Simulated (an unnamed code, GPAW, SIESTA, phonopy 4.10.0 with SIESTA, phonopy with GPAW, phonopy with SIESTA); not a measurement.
Consider LiH, space group Fm-3m.

```cif
data_structure
_symmetry_space_group_name_H-M 'P 1'
_symmetry_Int_Tables_number 1
_cell_length_a 2.7706
_cell_length_b 2.7706
_cell_length_c 2.7706
_cell_angle_alpha 60.000
_cell_angle_beta 60.000
_cell_angle_gamma 60.000
_cell_volume 15.04
loop_
_atom_site_label
_atom_site_type_symbol
_atom_site_fract_x
_atom_site_fract_y
_atom_site_fract_z
_atom_site_occupancy
Li1 Li 0.00000 0.00000 0.00000 1
H2 H 0.50000 0.50000 0.50000 1
```

Computed with phonopy 4.10.0 with SIESTA 5.4.2: DFT LDA, numerical atomic orbitals (DZP), PseudoDojo norm-conserving pseudopotentials converted to PSML. Settings: grid guard on, DZP basis, cutoff 800 Ry, orbital energy shift 0.005 Ry, smearing width 0.01 eV, 10×10×10 k-mesh, own relaxed cell on, 1×1×1 supercell, displacement 0.02 Å, n displaced cells 2.

No LO-TO term; unit eigenvectors of the mass-weighted matrix.

The database entry behind the starting cell differs from later determinations by our own check (the deuteride, about 0.2 % short), so it need not match the best structure at ambient conditions.

Q: What does the calculation give for the vibrational modes at Γ?

2 atoms give 6 modes, of which three are translations at zero and 3 are optical. In the optical mode the centre of mass rests, so H takes the share M(Li)/(M(H) + M(Li)) = 87 % of the kinetic energy. The highest mode in this list at Γ lies at 627.0 cm⁻¹.

Modes at Γ, with each element's share of the kinetic energy:

| mode | frequency (cm⁻¹) | symmetry | Li % | H % |
| --- | --- | --- | --- | --- |
| 1 | 0.0 | T1u | 87 | 13 |
| 2 | 0.0 | T1u | 87 | 13 |
| 3 | 0.0 | T1u | 87 | 13 |
| 4 | 627.0 | T1u | 13 | 87 |
| 5 | 627.0 | T1u | 13 | 87 |
| 6 | 627.0 | T1u | 13 | 87 |

Displacements in mode 6 (627.0 cm⁻¹), the largest set to 1:
```
Li1  0.00  0.00 -0.15
H2   0.00  0.00  1.00
```

Run time: 42 s on 4 threads of Intel Xeon 6975P-C (Granite Rapids), shared host (SIESTA, forces on displaced supercells, LDA, LiH, 2 atoms, k-mesh 10×10×10, basis DZP, supercell 1×1×1).

[Host names and launcher messages were left out of these logs when they were recorded.]

[Logs are printed without paths, hosts, clocks, repeated set-up lines and the standing remarks that a program may print on its own settings, such as how far it seeks lower states.]

[Hosts, paths, dates, database ids (printed as entryN), source tags and the programs' standing remarks are cut or masked in the printed files.]
